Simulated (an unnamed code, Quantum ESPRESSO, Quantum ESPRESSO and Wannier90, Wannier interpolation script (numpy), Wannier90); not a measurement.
## FeGe: anomalous Hall and Nernst conductivities from Wannier functions

How large a transverse current does the Berry curvature of FeGe drive, and how does it follow the filling?

Program: Quantum ESPRESSO and Wannier90. Level of theory: PBE, plane waves, spinors with spin–orbit coupling; Wannier interpolation. Results are calculated unless marked as measured.

Most raw output is cut from this account.

The database entry behind the starting cell differs from later determinations by our own check (about 0.2 % short), so it need not match the best structure at ambient conditions.

## Step 1: Set-up

It takes space group P2_13 (No. 198, cubic). The conventional cell has a = 4.689 Å, b = 4.689 Å, c = 4.689 Å, α = 90.00°, β = 90.00°, γ = 90.00°. Fe has 7 Ge at 2.38 to 2.64 Å nearest. Ge has 7 Fe at 2.38 to 2.64 Å nearest. Farther neighbours are not listed.

The cell is taken from the Crystallography Open Database. 

## Step 2: SCF on spinors

Anomalous and spin Hall currents need spin–orbit coupling here, so the states are spinors from the start. The run fixes the density and the energy scale for the windows of the Wannier step. With the coupling on, the direction of the moments lowers the symmetry and decides which components may be finite.

Starting order: parallel moments, majority spin along (0.00, 0.00, 1.00).

Input file scf.in:

```
&control
  calculation = 'scf', prefix = 'w', outdir = './tmp', pseudo_dir = './pseudo'
/
&system
  ibrav = 0, nat = 8, ntyp = 2
  ecutwfc = 68
  occupations = 'smearing', smearing = 'fd', degauss = 0.003675
  nbnd = 179
  noncolin = .true., lspinorb = .true.
  starting_magnetization(1) = 0.262, angle1(1) = 0.0000, angle2(1) = 0.0000
/
&electrons
  conv_thr = 1e-09, mixing_beta = 0.4, mixing_mode = 'plain', electron_maxstep = 100
/
CELL_PARAMETERS angstrom
 4.68900000 0.00000000 0.00000000
 0.00000000 4.68900000 0.00000000
 0.00000000 0.00000000 4.68900000
ATOMIC_SPECIES
 Fe 1.0 Fe.upf
 Ge 1.0 Ge.upf
ATOMIC_POSITIONS crystal
 Fe 0.13500000 0.13500000 0.13500000
 Fe 0.36500000 0.86500000 0.63500000
 Fe 0.63500000 0.36500000 0.86500000
 Fe 0.86500000 0.63500000 0.36500000
 Ge 0.84200000 0.84200000 0.84200000
 Ge 0.65800000 0.15800000 0.34200000
 Ge 0.34200000 0.65800000 0.15800000
 Ge 0.15800000 0.34200000 0.65800000
K_POINTS automatic
 4 4 4 0 0 0
```

On the command line:

```
> OMP_NUM_THREADS=1 mpirun -n 8 pw.x -nk 8 -in scf.in > scf.out
```

Elapsed: 11 min, on 8 MPI ranks of Arm Neoverse V1, shared host.

Read from the output:

```yaml
fermi_energy: 17.72 eV
magnetization: 0, 0, 4.57 μB
absolute_magnetization: 5.91 μB
```

Spin moment in the sphere by atom:

```
atom  x (μB)  y (μB)  z (μB)  size
 Fe1    0.01   -0.01    1.29  1.29
 Fe2   -0.01    0.01    1.29  1.29
 Fe3   -0.01   -0.01    1.29  1.29
 Fe4    0.01    0.01    1.29  1.29
 Ge5    0.00    0.00   -0.06  0.06
 Ge6    0.00    0.00   -0.06  0.06
 Ge7    0.00    0.00   -0.06  0.06
 Ge8    0.00    0.00   -0.06  0.06
```

The run ends ferromagnetic, in the typed pattern.

## Step 3: States along a path

A path that lies mostly off the mesh serves as the test of the interpolation.

Input file bands.in:

```
&control
  calculation = 'bands', prefix = 'w', outdir = './tmp', pseudo_dir = './pseudo', verbosity = 'low'
/
&system
  ibrav = 0, nat = 8, ntyp = 2
  ecutwfc = 68
  occupations = 'smearing', smearing = 'fd', degauss = 0.003675
  nbnd = 179
  noncolin = .true., lspinorb = .true.
  starting_magnetization(1) = 0.262, angle1(1) = 0.0000, angle2(1) = 0.0000
/
&electrons
  conv_thr = 1e-09, mixing_beta = 0.4, mixing_mode = 'plain', electron_maxstep = 100, diago_full_acc = .true.
/
CELL_PARAMETERS angstrom
 4.68900000 0.00000000 0.00000000
 0.00000000 4.68900000 0.00000000
 0.00000000 0.00000000 4.68900000
ATOMIC_SPECIES
 Fe 1.0 Fe.upf
 Ge 1.0 Ge.upf
ATOMIC_POSITIONS crystal
 Fe 0.13500000 0.13500000 0.13500000
 Fe 0.36500000 0.86500000 0.63500000
 Fe 0.63500000 0.36500000 0.86500000
 Fe 0.86500000 0.63500000 0.36500000
 Ge 0.84200000 0.84200000 0.84200000
 Ge 0.65800000 0.15800000 0.34200000
 Ge 0.34200000 0.65800000 0.15800000
 Ge 0.15800000 0.34200000 0.65800000
K_POINTS crystal_b
6
 0.00000000 0.00000000 0.00000000 10
 0.00000000 0.50000000 0.00000000 10
 0.50000000 0.50000000 0.00000000 10
 0.00000000 0.00000000 0.00000000 10
 0.50000000 0.50000000 0.50000000 10
 0.00000000 0.50000000 0.00000000 10
```

On the command line:

```
> OMP_NUM_THREADS=1 mpirun -n 8 pw.x -nk 8 -in bands.in > bands.out
```

Wall time 7.5 min (8 MPI ranks); 60 min of CPU time.

## Step 4: Non-self-consistent run

This interface needs every point of a uniform mesh, without symmetry, and many empty states for the outer window.

Input file nscf.in:

```
&control
  calculation = 'nscf', prefix = 'w', outdir = './tmp', pseudo_dir = './pseudo', verbosity = 'low'
/
&system
  ibrav = 0, nat = 8, ntyp = 2
  ecutwfc = 68
  occupations = 'smearing', smearing = 'fd', degauss = 0.003675
  nbnd = 282
  noncolin = .true., lspinorb = .true.
  starting_magnetization(1) = 0.262, angle1(1) = 0.0000, angle2(1) = 0.0000
  nosym = .true., noinv = .true.
/
&electrons
  conv_thr = 1e-09, mixing_beta = 0.4, mixing_mode = 'plain', electron_maxstep = 100, diago_full_acc = .true.
/
CELL_PARAMETERS angstrom
 4.68900000 0.00000000 0.00000000
 0.00000000 4.68900000 0.00000000
 0.00000000 0.00000000 4.68900000
ATOMIC_SPECIES
 Fe 1.0 Fe.upf
 Ge 1.0 Ge.upf
ATOMIC_POSITIONS crystal
 Fe 0.13500000 0.13500000 0.13500000
 Fe 0.36500000 0.86500000 0.63500000
 Fe 0.63500000 0.36500000 0.86500000
 Fe 0.86500000 0.63500000 0.36500000
 Ge 0.84200000 0.84200000 0.84200000
 Ge 0.65800000 0.15800000 0.34200000
 Ge 0.34200000 0.65800000 0.15800000
 Ge 0.15800000 0.34200000 0.65800000
K_POINTS crystal
27
 0.0000000000 0.0000000000 0.0000000000 0.03703704
 0.0000000000 0.0000000000 0.3333333333 0.03703704
 0.0000000000 0.0000000000 0.6666666667 0.03703704
 ... (the rest of the uniform mesh)
```

On the command line:

```
> OMP_NUM_THREADS=1 mpirun -n 8 pw.x -nk 8 -in nscf.in > nscf.out
```

It took 7.5 min on 8 MPI ranks.

## Step 5: The interface to Wannier90

Overlaps between neighbouring points give spreads and the position operator; the spin matrices serve the spin current.

Input file pw2wan.in:

```
&inputpp
  outdir = './tmp', prefix = 'w', seedname = 'w'
  write_mmn = .true., write_amn = .true., write_spn = .true., spn_formatted = .true.
/
```

On the command line:

```
> OMP_NUM_THREADS=1 mpirun -n 8 pw2wannier90.x -in pw2wan.in > pw2wannier90.out
```

Run time: 50 s. Hardware: 8 MPI ranks; 6.7 min of CPU time.

## Step 6: Wannier90

The subspace is chosen for smoothness across the zone with the frozen states kept; with no localisation steps the functions are the projections of the trial orbitals on that subspace.

Input file w.win:

```
num_wann = 104
num_bands = 210
exclude_bands = 1-72
dis_win_max = 55.88
dis_froz_max = 19.72
dis_num_iter = 100
dis_conv_tol = 1e-7
dis_mix_ratio = 0.8
num_iter = 0
conv_tol = 1e-6
conv_window = 4
num_print_cycles = 50
guiding_centres = true
spinors = true
spn_formatted = true
write_u_matrices = true
begin projections
f=0.135000,0.135000,0.135000:s;p;d
f=0.365000,0.865000,0.635000:s;p;d
f=0.635000,0.365000,0.865000:s;p;d
f=0.865000,0.635000,0.365000:s;p;d
f=0.842000,0.842000,0.842000:s;p
f=0.658000,0.158000,0.342000:s;p
f=0.342000,0.658000,0.158000:s;p
f=0.158000,0.342000,0.658000:s;p
end projections
begin unit_cell_cart
ang
 4.68900000 0.00000000 0.00000000
 0.00000000 4.68900000 0.00000000
 0.00000000 0.00000000 4.68900000
end unit_cell_cart
begin atoms_frac
Fe 0.13500000 0.13500000 0.13500000
Fe 0.36500000 0.86500000 0.63500000
Fe 0.63500000 0.36500000 0.86500000
Fe 0.86500000 0.63500000 0.36500000
Ge 0.84200000 0.84200000 0.84200000
Ge 0.65800000 0.15800000 0.34200000
Ge 0.34200000 0.65800000 0.15800000
Ge 0.15800000 0.34200000 0.65800000
end atoms_frac
mp_grid = 3 3 3
begin kpoints
 0.0000000000 0.0000000000 0.0000000000
 0.0000000000 0.0000000000 0.3333333333
 0.0000000000 0.0000000000 0.6666666667
 ... (the rest of the uniform mesh)
end kpoints
```

On the command line:

```
> OMP_NUM_THREADS=1 mpirun -n 8 wannier90.x w > wannier90.out
```

Wannier90's subspace iteration was stopped at its cap, which is common practice; the check of the interpolation is the first test of the model.

Read from the output:

* gauge-invariant spread: 71.64 Å²
* diagonal spread: 0.003841 Å²
* off-diagonal spread: 56.23 Å²
* total spread: 127.9 Å²

## Step 7: Check of the interpolation

Before any sum the model is held against the path.

Input file w.win:

```
(the same file with)
geninterp = true
```

On the command line:

```
> OMP_NUM_THREADS=1 postw90.x w > geninterp.out
```

Wannier model against the run's bands. The electronic bands at the labelled points (eV, zero at the Fermi level; # counts the bands kept):

```csv
point,#37,#38,#39,#40,#41,#42,#43,#44
Γ,-0.47,-0.46,0.15,0.17,0.19,0.33,0.33,1.00
halfway,-0.60,-0.17,0.02,0.23,0.33,0.41,0.50,0.78
X,-0.59,-0.59,0.07,0.07,0.34,0.34,0.65,0.65
halfway,-0.51,-0.51,-0.18,-0.18,0.23,0.23,0.50,0.50
M,-0.49,-0.49,-0.29,-0.29,-0.01,-0.01,0.10,0.10
halfway,-0.53,-0.21,-0.12,0.02,0.24,0.34,0.38,0.69
Γ,-0.47,-0.46,0.15,0.17,0.19,0.33,0.33,1.00
halfway,-0.51,-0.25,-0.15,-0.01,0.01,0.03,0.23,0.70
R,-0.23,-0.23,-0.22,-0.22,-0.15,-0.15,-0.12,-0.12
halfway,-0.46,-0.46,-0.18,-0.18,0.12,0.12,0.27,0.27
X,-0.59,-0.59,0.07,0.07,0.34,0.34,0.65,0.65
```

The same for DFT:

```
point    #37    #38    #39    #40    #41    #42    #43    #44
    Γ  -0.47  -0.46   0.15   0.17   0.19   0.33   0.33   1.00
    X  -0.58  -0.58   0.07   0.07   0.36   0.36   0.68   0.68
    M  -0.51  -0.51  -0.27  -0.27   0.02   0.02   0.10   0.10
    Γ  -0.47  -0.46   0.15   0.17   0.19   0.33   0.33   1.00
    R  -0.23  -0.23  -0.23  -0.23  -0.15  -0.15  -0.12  -0.12
    X  -0.58  -0.58   0.07   0.07   0.36   0.36   0.68   0.68
```

Numbers from this step:

```yaml
miss_along_the_path_near_the_fermi_energy_r_m_s: 0.016 eV
miss_along_the_path_near_the_fermi_energy_largest: 0.15 eV
```

## Step 8: Hall conductivity by postw90

postw90 sums the same curvature point by point at zero temperature, here on a coarse mesh as a check of size and sign.

Input file w.win:

```
(the same file with)
berry = true
berry_task = ahc
berry_kmesh = 12 12 12
berry_curv_adpt_kmesh = 3
berry_curv_adpt_kmesh_thresh = 100
fermi_energy_min = 16.7160
fermi_energy_max = 18.7160
fermi_energy_step = 0.1
```

On the command line:

```
> OMP_NUM_THREADS=1 mpirun -n 8 postw90.x w > ahc.out
```

T = 0 K, mesh [12, 12, 12]. Table of anomalous Hall conductivity by shift of the Fermi energy, zero at the Fermi energy typed for the model:

```csv
shift of the Fermi energy (eV),zx (S/cm),xy (S/cm)
-1.000,3.2,-239
-0.900,0.4,-221
-0.800,1,-306
-0.700,0.3,-600
-0.600,1.5,-553
-0.500,1.5,-419
-0.400,0,-204
-0.300,-2.1,-282
-0.200,0.6,-366
-0.100,-1.3,6.1
0.000,-1.3,-63.5
0.100,-4.7,-96.9
0.200,-4,-73.7
0.300,-1.3,-70.7
0.400,-0.9,-105
0.500,0.5,-69.4
0.600,0.5,-125
0.700,-8.4,-227
0.800,3.1,-103
0.900,0.4,-23.2
1.000,3.5,-103
```

The scan is centred on the Fermi energy typed for the model. At zero temperature and on this coarse mesh it is a rough check: at zero shift it gives (0, -1, -64) S/cm, and the dense sum at 300 K, made further on, gives (0, 0, 111). The two lie far apart, so the check confirms nothing.

## Step 9: Berry-phase sums

The Berry curvature peaks sharply where spin–orbit coupling splits states near the Fermi energy, so the sum is repeated on finer meshes, and a temperature smooths the occupation step.

A script takes Wannier90's subspace and gauge as they are, with no iterations of its own, and reads the exact spin matrices. Pairs of states closer than 0.02 eV are damped in the spin and orbital sums (the key broadening serves the optics alone). Meshes are rounded to multiples of the Wannier mesh, and the results are averaged over the point group, which imposes its zeros and equalities. Vectors are given as (σ_yz, σ_zx, σ_xy). The axis is that of the majority spin, which the programs print as a positive magnetization (up less down electrons); the magnetic moment of electrons points against their spin, so papers that count along it give the other sign.

Input file berry.in:

```
seed = w
model = wannier90
reduce_mesh = true
fermi_energy = 17.71598
temperature = 300
threads = 8
electrons = 48
moments = 0.014 -0.012 1.288  -0.014 0.012 1.288  -0.014 -0.012 1.288  0.014 0.012 1.288  -0.000 0.000 -0.065  0.000 -0.000 -0.065  0.000 0.000 -0.065  -0.000 -0.000 -0.065
meshes = 15 15 15  30 30 30  45 45 45
outer_window = 4.14 55.88
frozen_window = 4.14 19.72
broadening = 0.2
plane = -0.0 -0.5 -0.5  0 1 0  0 0 1
plane_points = 61
node_window = 0.2
node_mesh = 10
```

On the command line:

```
> python berry.py berry.in
```

Wall time 6.2 min (8 threads); peak memory 1.3 GiB.

The model follows the run's bands within 1.5 eV of the Fermi energy to 16 meV r.m.s. and 150 meV at worst, inside the 50 and 400 meV that were set as limits.

On the meshes from coarse to fine the Hall conductivity along the spin axis at 300 K reads -43, -28 and 111 S/cm. The last step changes it by about 125 %, so the sum is not converged.

On the meshes from coarse to fine the spin Hall component z:xy at 300 K reads 21, 21 and 20 (hbar/e) S/cm. The value is small, and the last step changes it by about 0.7.

T = 300 K, mesh [45, 45, 45]. Anomalous Hall conductivity, xy against shift of the Fermi energy, zero at the neutral filling:

```csv
shift of the Fermi energy (eV),"anomalous Hall conductivity, xy (S/cm)"
-1.50,168
-1.40,59.6
-1.35,-176
-1.25,-71.1
-1.20,99.1
-1.10,117
-1.00,-170
-0.95,-186
-0.85,-192
-0.75,-244
-0.70,-543
-0.60,-693
-0.55,-525
-0.45,-396
-0.35,-469
-0.30,-408
-0.20,-272
-0.10,-16.9
-0.05,23.8
0.00,111
0.05,779
0.10,1899
0.20,124
0.30,-24.3
0.35,-55.4
0.45,-100
0.55,-110
0.60,-115
0.70,-209
0.75,-197
0.85,-80.6
0.95,-81.6
1.00,-85.5
1.10,-91.3
1.20,-61.1
1.25,-44.3
1.35,3.7
1.40,-18.1
1.50,-80.8
```

T = 300 K, mesh [45, 45, 45]. Table of spin Hall conductivity, z:xy by shift of the Fermi energy, zero at the neutral filling:

| shift of the Fermi energy (eV) | spin Hall conductivity, z:xy ((hbar/e) S/cm) |
| --- | --- |
| -1.50 | -134 |
| -1.40 | -157 |
| -1.35 | -164 |
| -1.25 | -156 |
| -1.20 | -77 |
| -1.10 | -9.4 |
| -1.00 | -82.1 |
| -0.95 | -99.3 |
| -0.85 | -123 |
| -0.75 | -198 |
| -0.70 | -271 |
| -0.60 | -273 |
| -0.55 | -199 |
| -0.45 | -144 |
| -0.35 | -150 |
| -0.30 | -129 |
| -0.20 | -46.2 |
| -0.10 | 25.4 |
| -0.05 | 27.4 |
| 0.00 | 20 |
| 0.05 | 19.1 |
| 0.10 | 26.1 |
| 0.20 | 26.6 |
| 0.30 | 53.5 |
| 0.35 | 65.5 |
| 0.45 | 50.1 |
| 0.55 | 56.8 |
| 0.60 | 66.9 |
| 0.70 | 115 |
| 0.75 | 98.3 |
| 0.85 | 69.7 |
| 0.95 | 81.3 |
| 1.00 | 91.4 |
| 1.10 | 106 |
| 1.20 | 110 |
| 1.25 | 107 |
| 1.35 | 102 |
| 1.40 | 114 |
| 1.50 | 115 |

The orbital current is built from atom-centred L of all projected shells; its size, and at times its sign, hang on that choice and on the model.

T = 300 K, mesh [45, 45, 45]. Table of orbital Hall conductivity, z:xy by shift of the Fermi energy, zero at the neutral filling:

shift of the Fermi energy (eV), orbital Hall conductivity, z:xy ((hbar/e) S/cm) and a bar from the least value:
```
    -1.50       2156 ##############################
    -1.35       2094 #############################
    -1.20       1917 #########################
    -1.05       1790 ######################
    -0.95       2095 #############################
    -0.80       2038 ###########################
    -0.65       1788 ######################
    -0.50       1615 ##################
    -0.35       1757 #####################
    -0.20       1841 #######################
    -0.05       1584 #################
     0.00       1610 ##################
     0.05       1635 ###################
     0.20       1561 #################
     0.35       1699 ####################
     0.50       1809 ######################
     0.65       1683 ####################
     0.80       1054 ######
     0.95       1013 #####
     1.05       1033 #####
     1.20       1080 ######
     1.35       1012 #####
     1.50        788
```

[end of part 1 of 2]

[Logs and program files are shortened in this print: banners, set-up blocks, solver, clock and traceback lines can be left out without a mark of their own.]

[Logs are printed without paths, hosts, clocks, repeated set-up lines and the standing remarks that a program may print on its own settings, such as how far it seeks lower states.]

[Hosts, paths, dates, database ids (printed as entryN), source tags and the programs' standing remarks are cut or masked in the printed files.]

[Where a cell is said to come from a database of computed structures, the database is the Materials Project.]

[Lattice constants of own cells that a recipe calls measured were typed without a cited source.]

[This study's Quantum ESPRESSO runs used version 7.5.]
